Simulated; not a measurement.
Computed results, one entry a study.

```
! title: SnPt (P6_3/mmc) as a reference phase
! method: plane-wave PAW DFT, r2SCAN; relaxation of a reference phase for chemical potentials; PAW set soft_1
! program: unnamed code
! settings: cutoff 500 eV, 11×11×7 k-mesh, smearing width 0.05 eV, PAW set soft 1
! cost: 1 run, 29 s in all on 4 threads of Arm Neoverse V1, shared host (the runs of this entry)
! formation energy from Sn (alpha-Sn (diamond)) and Pt (fcc): -0.606 eV/atom
! volume per atom, start and end: 20.36 and 20.29 Å³
! cell vectors at the end, lengths: 4.137, 4.137, 5.477 Å
CELL_PARAMETERS angstrom
4.13689 0.00000 0.00000
-2.06844 3.58265 0.00000
0.00000 0.00000 5.47684
ATOMIC_POSITIONS crystal
Sn 0.66667 0.33333 0.75000
Sn 0.33333 0.66667 0.25000
Pt 0.00000 0.00000 0.50000
Pt 0.00000 0.00000 0.00000
```

[Logs are printed without paths, hosts, clocks, repeated set-up lines and the standing remarks that a program may print on its own settings, such as how far it seeks lower states.]

[Hosts, paths, dates, database ids (printed as entryN), source tags and the programs' standing remarks are cut or masked in the printed files.]
